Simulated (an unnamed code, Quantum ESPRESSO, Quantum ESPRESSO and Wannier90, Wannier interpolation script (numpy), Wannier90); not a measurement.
# W: spin Hall conductivity from Wannier functions

How well does W turn a charge current into a spin current?

Calculated with Quantum ESPRESSO and Wannier90; PBE, plane waves, spinors with spin–orbit coupling; Wannier interpolation.

## 1. The structure

It takes space group Im-3m (No. 229, cubic). Conventional cell: a = 3.165 Å, b = 3.165 Å, c = 3.165 Å, α = 90.00°, β = 90.00°, γ = 90.00°. Nearest to W lie 8 W at 2.74 Å.

The cell is taken from the Crystallography Open Database. 

## 2. Self-consistent run

A spin Hall current needs spin–orbit coupling here, so the states are spinors from the start. The run fixes the density and the energy scale for the windows of the Wannier step.

Contents of scf.in:

```
&control
  calculation = 'scf', prefix = 'w', outdir = './tmp', pseudo_dir = './pseudo'
/
&system
  ibrav = 0, nat = 1, ntyp = 1
  ecutwfc = 63
  occupations = 'smearing', smearing = 'fd', degauss = 0.003675
  nbnd = 29
  noncolin = .true., lspinorb = .true.
/
&electrons
  conv_thr = 1e-09, mixing_beta = 0.4, mixing_mode = 'plain', electron_maxstep = 100
/
CELL_PARAMETERS angstrom
 -1.58234500 1.58234500 1.58234500
 1.58234500 -1.58234500 1.58234500
 1.58234500 1.58234500 -1.58234500
ATOMIC_SPECIES
 W 1.0 W.upf
ATOMIC_POSITIONS crystal
 W 0.00000000 0.00000000 0.00000000
K_POINTS automatic
 9 9 9 0 0 0
```

Started as:

```
OMP_NUM_THREADS=1 mpirun -n 4 pw.x -nk 4 -in scf.in > scf.out
```

Log:

```text
[excerpt: banner, timings and solver notes left out]
Program PWSCF v.7.5 starts
     bravais-lattice index     =            0
     lattice parameter (alat)  =       5.1792  a.u.
     unit-cell volume          =     106.9449 (a.u.)^3
     number of atoms/cell      =            1
     number of atomic types    =            1
     number of electrons       =        14.00
     number of Kohn-Sham states=           29
     kinetic-energy cutoff     =      63.0000  Ry
     charge density cutoff     =     252.0000  Ry
     scf convergence threshold =      1.0E-09
     mixing beta               =       0.4000
     number of iterations used =            8  plain     mixing
     Exchange-correlation= PBE
                           (   1   4   3   4   0   0   0)
     Non magnetic calculation with spin-orbit
     celldm(1)=   5.179176  celldm(2)=   0.000000  celldm(3)=   0.000000
     celldm(4)=   0.000000  celldm(5)=   0.000000  celldm(6)=   0.000000
     crystal axes: (cart. coord. in units of alat)
               a(1) = (  -0.577350   0.577350   0.577350 )
               a(2) = (   0.577350  -0.577350   0.577350 )
               a(3) = (   0.577350   0.577350  -0.577350 )
     reciprocal axes: (cart. coord. in units 2 pi/alat)
               b(1) = ( -0.000000  0.866025  0.866025 )
               b(2) = (  0.866025 -0.000000  0.866025 )
               b(3) = (  0.866025  0.866025  0.000000 )
     PseudoPot. # 1 for W  read from file:
     ./pseudo/W.upf
     Pseudo is Norm-conserving + core correction, Zval = 14.0
     Generated using ONCVPSP code by D. R. Hamann
     atomic species   valence    mass     pseudopotential
     W                14.00     1.00000     W ( 1.00)
     48 Sym. Ops., with inversion, found
   Cartesian axes
     site n.     atom                  positions (alat units)
         1        W      tau(   1) = (   0.0000000   0.0000000   0.0000000  )
     number of k points=    35  Fermi-Dirac smearing, width (Ry)=  0.0037
                       cart. coord. in units 2pi/alat
        k(    1) = (   0.0000000   0.0000000   0.0000000), wk =   0.0013717
        k(    2) = (   0.0962250   0.0962250   0.0000000), wk =   0.0164609
        k(    3) = (   0.1924501   0.1924501   0.0000000), wk =   0.0164609
        k(    4) = (   0.2886751   0.2886751   0.0000000), wk =   0.0164609
        k(    5) = (   0.3849002   0.3849002   0.0000000), wk =   0.0164609
        k(    6) = (   0.1924501   0.0962250   0.0962250), wk =   0.0329218
        k(    7) = (   0.2886751   0.1924501   0.0962250), wk =   0.0658436
        k(    8) = (   0.3849002   0.2886751   0.0962250), wk =   0.0658436
[... cut ...]
    26.9778  26.9778  31.3535  31.3535  32.2615  32.2615  35.2067  35.2067
    41.9508  41.9508  43.2323  43.2323  46.0331
          k =-0.0000-0.0000 0.5774 (   884 PWs)   bands (ev):
   -51.2072 -51.2072 -22.8285 -22.8285 -13.2726 -13.2726 -13.1147 -13.1147
    18.0362  18.0362  18.1026  18.1026  23.0875  23.0875  23.7672  23.7672
    25.6535  25.6535  26.6553  26.6553  36.9465  36.9465  38.5783  38.5783
    38.8724  38.8724  44.1376  44.1376  47.9845
          k = 0.0000-0.0962 0.6736 (   898 PWs)   bands (ev):
   -51.1829 -51.1829 -22.8827 -22.8827 -13.3924 -13.3924 -13.1854 -13.1854
    17.4734  17.4734  17.7546  17.7546  23.5880  23.5880  24.3283  24.3283
    27.4905  27.4905  29.0721  29.0721  33.4967  33.4967  35.2601  35.2601
    41.3046  41.3046  44.3310  44.3310  45.4642
          k =-0.7698-0.0962-0.0962 (   895 PWs)   bands (ev):
   -51.1713 -51.1713 -22.9068 -22.9068 -13.4154 -13.4154 -13.2476 -13.2476
    17.2731  17.2731  17.3238  17.3238  23.7799  23.7799  26.7054  26.7054
    26.7195  26.7195  31.0608  31.0608  32.5073  32.5073  32.7073  32.7073
    41.8042  41.8042  44.5341  44.5355  44.6233
          k = 0.0000 0.0000 0.7698 (   880 PWs)   bands (ev):
   -51.1603 -51.1603 -22.9288 -22.9288 -13.3821 -13.3821 -13.3578 -13.3578
    16.8777  16.8777  16.9566  16.9566  26.1370  26.1370  26.7871  26.7871
    27.5955  27.5955  29.4788  29.4788  31.8689  31.8689  33.0054  33.0054
    39.6884  39.6884  45.1694  45.1694  45.5828
     the Fermi energy is    22.6628 ev
!    total energy              =    -152.00260004 Ry
     estimated scf accuracy    <          1.5E-11 Ry
     smearing contrib. (-TS)   =      -0.00064733 Ry
     internal energy E=F+TS    =    -152.00195271 Ry
     The total energy is F=E-TS. E is the sum of the following terms:
     one-electron contribution =     -15.53135310 Ry
     hartree contribution      =      16.06481787 Ry
     xc contribution           =     -33.26411959 Ry
     ewald contribution        =    -119.27129789 Ry
     convergence has been achieved in   9 iterations
     XML data file, charge density, pseudopotentials, collected wavefunctions
     Called by init_run:
     Called by electrons:
     Called by c_bands:
     Called by *egterg:
     Called by h_psi:
                                        0.00s GPU  (     373 calls)
     General routines
     Parallel routines
=------------------------------------------------------------------------------=
   JOB DONE.
=------------------------------------------------------------------------------=
=------------------------------------------------------------------------------=
   JOB DONE.
=------------------------------------------------------------------------------=
```

It took 18 s on 4 MPI ranks of Arm Neoverse N1, shared host; 73 s of CPU time.

This step gave:

```yaml
fermi_energy: 22.66 eV
```

The run, held to time reversal, converged; its Fermi energy lies at 22.66 eV on this program's zero.

## 3. Reference path

A path that lies mostly off the mesh serves as the test of the interpolation.

Contents of bands.in:

```
&control
  calculation = 'bands', prefix = 'w', outdir = './tmp', pseudo_dir = './pseudo', verbosity = 'low'
/
&system
  ibrav = 0, nat = 1, ntyp = 1
  ecutwfc = 63
  occupations = 'smearing', smearing = 'fd', degauss = 0.003675
  nbnd = 29
  noncolin = .true., lspinorb = .true.
/
&electrons
  conv_thr = 1e-09, mixing_beta = 0.4, mixing_mode = 'plain', electron_maxstep = 100, diago_full_acc = .true.
/
CELL_PARAMETERS angstrom
 -1.58234500 1.58234500 1.58234500
 1.58234500 -1.58234500 1.58234500
 1.58234500 1.58234500 -1.58234500
ATOMIC_SPECIES
 W 1.0 W.upf
ATOMIC_POSITIONS crystal
 W 0.00000000 0.00000000 0.00000000
K_POINTS crystal_b
6
 0.00000000 0.00000000 0.00000000 10
 0.50000000 -0.50000000 0.50000000 10
 0.00000000 -0.00000000 0.50000000 10
 0.00000000 0.00000000 0.00000000 10
 0.25000000 0.25000000 0.25000000 10
 0.50000000 -0.50000000 0.50000000 10
```

Started as:

```
OMP_NUM_THREADS=1 mpirun -n 4 pw.x -nk 4 -in bands.in > bands.out
```

Log:

```text
[excerpt: banner, timings and solver notes left out]
[banner, memory and clock lines left out]
     bravais-lattice index     =            0
     lattice parameter (alat)  =       5.1792  a.u.
     unit-cell volume          =     106.9449 (a.u.)^3
     number of atoms/cell      =            1
     number of atomic types    =            1
     number of electrons       =        14.00
     number of Kohn-Sham states=           29
     kinetic-energy cutoff     =      63.0000  Ry
     charge density cutoff     =     252.0000  Ry
     Exchange-correlation= PBE
[...]
27.7263  27.7263  29.8001  29.8001  31.8666  31.8666  32.0082  32.0082
    39.4301  39.4301  45.4908  45.4908  45.5193
          k = 0.0000 0.8660 0.0000 (   904 PWs)   bands (ev):
   -51.1541 -51.1541 -22.9415 -22.9415 -13.3913 -13.3913 -13.3913 -13.3913
    16.7214  16.7214  16.7214  16.7214  27.5258  27.5258  27.5258  27.5258
    28.2505  28.2505  28.9965  28.9965  31.5846  31.5846  31.5846  31.5846
    38.7107  38.7107  45.7922  45.7922  45.7922
     XML data file, pseudopotentials, collected wavefunctions
                                        0.00s GPU  (     578 calls)
                                        0.00s GPU  (     578 calls)
```

Elapsed: 20 s, on 4 MPI ranks; 79 s of CPU time.

## 4. States on the Wannier mesh

This interface needs every point of a uniform mesh, without symmetry, and many empty states for the outer window.

Contents of nscf.in:

```
&control
  calculation = 'nscf', prefix = 'w', outdir = './tmp', pseudo_dir = './pseudo', verbosity = 'low'
/
&system
  ibrav = 0, nat = 1, ntyp = 1
  ecutwfc = 63
  occupations = 'smearing', smearing = 'fd', degauss = 0.003675
  nbnd = 46
  noncolin = .true., lspinorb = .true.
  nosym = .true., noinv = .true.
/
&electrons
  conv_thr = 1e-09, mixing_beta = 0.4, mixing_mode = 'plain', electron_maxstep = 100, diago_full_acc = .true.
/
CELL_PARAMETERS angstrom
 -1.58234500 1.58234500 1.58234500
 1.58234500 -1.58234500 1.58234500
 1.58234500 1.58234500 -1.58234500
ATOMIC_SPECIES
 W 1.0 W.upf
ATOMIC_POSITIONS crystal
 W 0.00000000 0.00000000 0.00000000
K_POINTS crystal
216
 0.0000000000 0.0000000000 0.0000000000 0.00462963
 0.0000000000 0.0000000000 0.1666666667 0.00462963
 0.0000000000 0.0000000000 0.3333333333 0.00462963
 ... (the rest of the uniform mesh)
```

Started as:

```
OMP_NUM_THREADS=1 mpirun -n 4 pw.x -nk 4 -in nscf.in > nscf.out
```

Log:

```text
[excerpt: banner, timings and solver notes left out]
[banner, memory and clock lines left out]
     bravais-lattice index     =            0
     lattice parameter (alat)  =       5.1792  a.u.
     unit-cell volume          =     106.9449 (a.u.)^3
     number of atoms/cell      =            1
     number of atomic types    =            1
     number of electrons       =        14.00
     number of Kohn-Sham states=           46
     kinetic-energy cutoff     =      63.0000  Ry
     charge density cutoff     =     252.0000  Ry
[...]
Dense  grid:     7155 G-vectors     FFT dimensions: (  27,  27,  27)
     The potential is recalculated from file :
     ./tmp/w.save/charge-density
     Starting wfcs are   20 randomized atomic wfcs +   26 random wfcs
     Band Structure Calculation
     End of band structure calculation
     Number of k-points >= 100: set verbosity='high' to print the bands.
     the Fermi energy is    22.7843 ev
     (compare with:    22.6628 eV, computed in scf)
     XML data file, pseudopotentials, collected wavefunctions
                                        0.00s GPU  (    2651 calls)
                                        0.00s GPU  (    2651 calls)
```

The job ended after 2.8 min (4 MPI ranks; 11 min of CPU time).

## 5. Overlaps, projections and spin matrices

Overlaps between neighbouring points give spreads and the position operator; the spin matrices serve the spin current.

Contents of pw2wan.in:

```
&inputpp
  outdir = './tmp', prefix = 'w', seedname = 'w'
  write_mmn = .true., write_amn = .true., write_spn = .true., spn_formatted = .true.
/
```

Started as:

```
OMP_NUM_THREADS=1 mpirun -n 4 pw2wannier90.x -in pw2wan.in > pw2wannier90.out
```

Log:

```text
[excerpt: banner, timings and solver notes left out]
[banner, memory and clock lines left out]
     Reading nscf_save data
     ./tmp/w.save/
     IMPORTANT: XC functional enforced from input :
     Exchange-correlation= PBE
                           (   1   4   3   4   0   0   0)
     Any further DFT definition will be discarded
     Please, verify this is what you really want
     Reading collected, re-writing distributed wavefunctions
      Spin CASE ( non-collinear )
  Wannier mode is: standalone
  -----------------
  *** Reading nnkp
  -----------------
[...]
0.000000    0.000000    0.000000  1  1  1    1.000000
[... cut ...]
  *** Compute  A projections
  Number of local k points =      216
  AMN calculated
  ---------------
  *** Compute  M
  ---------------
  Number of local k points =      216
  MMN calculated
  ------------------
  *** Compute  Spin
  ------------------
  Number of local k points =      216
  SPIN calculated
  *** Orbital terms are not computed
  *** SHC terms are not computed
  ----------------
  *** Write bands
  ----------------
  *** Plot info is not printed
  *** Parity info is not printed
  ------------
  *** Stop pp
  ------------
     Internal routines:
     Internal routines:
```

The job ended after 36 s (4 MPI ranks).

## 6. Wannier90

The subspace is chosen for smoothness across the zone with the frozen states kept; with no localisation steps the functions are the projections of the trial orbitals on that subspace.

Contents of w.win:

```
num_wann = 18
num_bands = 38
exclude_bands = 1-8
dis_win_max = 64.8
dis_froz_max = 25.66
dis_num_iter = 40
dis_conv_tol = 1e-7
dis_mix_ratio = 0.8
num_iter = 0
conv_tol = 1e-6
conv_window = 4
num_print_cycles = 50
guiding_centres = true
spinors = true
spn_formatted = true
write_u_matrices = true
begin projections
f=0.000000,0.000000,0.000000:s;p;d
end projections
begin unit_cell_cart
ang
 -1.58234500 1.58234500 1.58234500
 1.58234500 -1.58234500 1.58234500
 1.58234500 1.58234500 -1.58234500
end unit_cell_cart
begin atoms_frac
W 0.00000000 0.00000000 0.00000000
end atoms_frac
mp_grid = 6 6 6
begin kpoints
 0.0000000000 0.0000000000 0.0000000000
 0.0000000000 0.0000000000 0.1666666667
 0.0000000000 0.0000000000 0.3333333333
 ... (the rest of the uniform mesh)
end kpoints
```

Started as:

```
OMP_NUM_THREADS=1 mpirun -n 4 wannier90.x w > wannier90.out
```

Log:

```text
[excerpt: banners, tables of k-points and intermediate centres left out]
                                    SYSTEM
                                    ------
                              Lattice Vectors (Ang)
                    a_1    -1.582345   1.582345   1.582345
                    a_2     1.582345  -1.582345   1.582345
                    a_3     1.582345   1.582345  -1.582345
                   Unit Cell Volume:      15.84760  (Ang^3)
                        Reciprocal-Space Vectors (Ang^-1)
                    b_1     0.000000   1.985403   1.985403
                    b_2     1.985403   0.000000   1.985403
                    b_3     1.985403   1.985403   0.000000
 *----------------------------------------------------------------------------*
 |   Site       Fractional Coordinate          Cartesian Coordinate (Ang)     |
 +----------------------------------------------------------------------------+
 | w    1   0.00000   0.00000   0.00000   |    0.00000   0.00000   0.00000    |
 *----------------------------------------------------------------------------*
                                ------------
                                K-POINT GRID
                                ------------
[... cut ...]
 Final State
  WF centre and spread    1  (  0.000000, -0.000000, -0.000000 )     2.10177681
  WF centre and spread    2  (  0.000000,  0.000000,  0.000000 )     2.10177681
  WF centre and spread    3  (  0.000000, -0.000000, -0.000000 )     2.26612443
  WF centre and spread    4  ( -0.000000,  0.000000,  0.000000 )     2.26612443
  WF centre and spread    5  (  0.000000, -0.000000, -0.000000 )     2.26623290
  WF centre and spread    6  (  0.000000,  0.000000, -0.000000 )     2.26623290
  WF centre and spread    7  ( -0.000000,  0.000000, -0.000000 )     2.26623290
  WF centre and spread    8  (  0.000000, -0.000000,  0.000000 )     2.26623290
  WF centre and spread    9  (  0.000000,  0.000000,  0.000000 )     1.16642727
  WF centre and spread   10  ( -0.000000, -0.000000, -0.000000 )     1.16642727
  WF centre and spread   11  (  0.000000, -0.000000, -0.000000 )     1.01160161
  WF centre and spread   12  ( -0.000000,  0.000000,  0.000000 )     1.01160161
  WF centre and spread   13  ( -0.000000, -0.000000, -0.000000 )     1.01160161
  WF centre and spread   14  ( -0.000000,  0.000000, -0.000000 )     1.01160161
  WF centre and spread   15  ( -0.000000,  0.000000, -0.000000 )     1.16642976
  WF centre and spread   16  ( -0.000000,  0.000000, -0.000000 )     1.16642976
  WF centre and spread   17  ( -0.000000,  0.000000, -0.000000 )     1.01160277
  WF centre and spread   18  (  0.000000, -0.000000,  0.000000 )     1.01160277
  Sum of centres and spreads (  0.000000,  0.000000,  0.000000 )    28.53606013
         Spreads (Ang^2)       Omega I      =    16.694801829
        ================       Omega D      =     0.002885652
                               Omega OD     =    11.838372649
    Final Spread (Ang^2)       Omega Total  =    28.536060129
 Writing checkpoint file w.chk... done
 *---------------------------------------------------------------------------*
 |                               PLOTTING                                    |
 *---------------------------------------------------------------------------*
 *===========================================================================*
 *===========================================================================*
 All done: wannier90 exiting
```

Hardware: 4 MPI ranks.

Wannier90's subspace iteration was stopped at its cap, which is common practice; the check of the interpolation is the first test of the model.

This step gave:

* gauge-invariant spread: 16.69 Å²
* diagonal spread: 0.002886 Å²
* off-diagonal spread: 11.84 Å²
* total spread: 28.54 Å²

(Part 1 of 2 ends here.)

[Logs and program files are shortened in this print: banners, set-up blocks, solver, clock and traceback lines can be left out without a mark of their own.]

[Logs are printed without paths, hosts, clocks, repeated set-up lines and the standing remarks that a program may print on its own settings, such as how far it seeks lower states.]

[Hosts, paths, dates, database ids (printed as entryN), source tags and the programs' standing remarks are cut or masked in the printed files.]

[Where a cell is said to come from a database of computed structures, the database is the Materials Project.]

[Lattice constants of own cells that a recipe calls measured were typed without a cited source.]
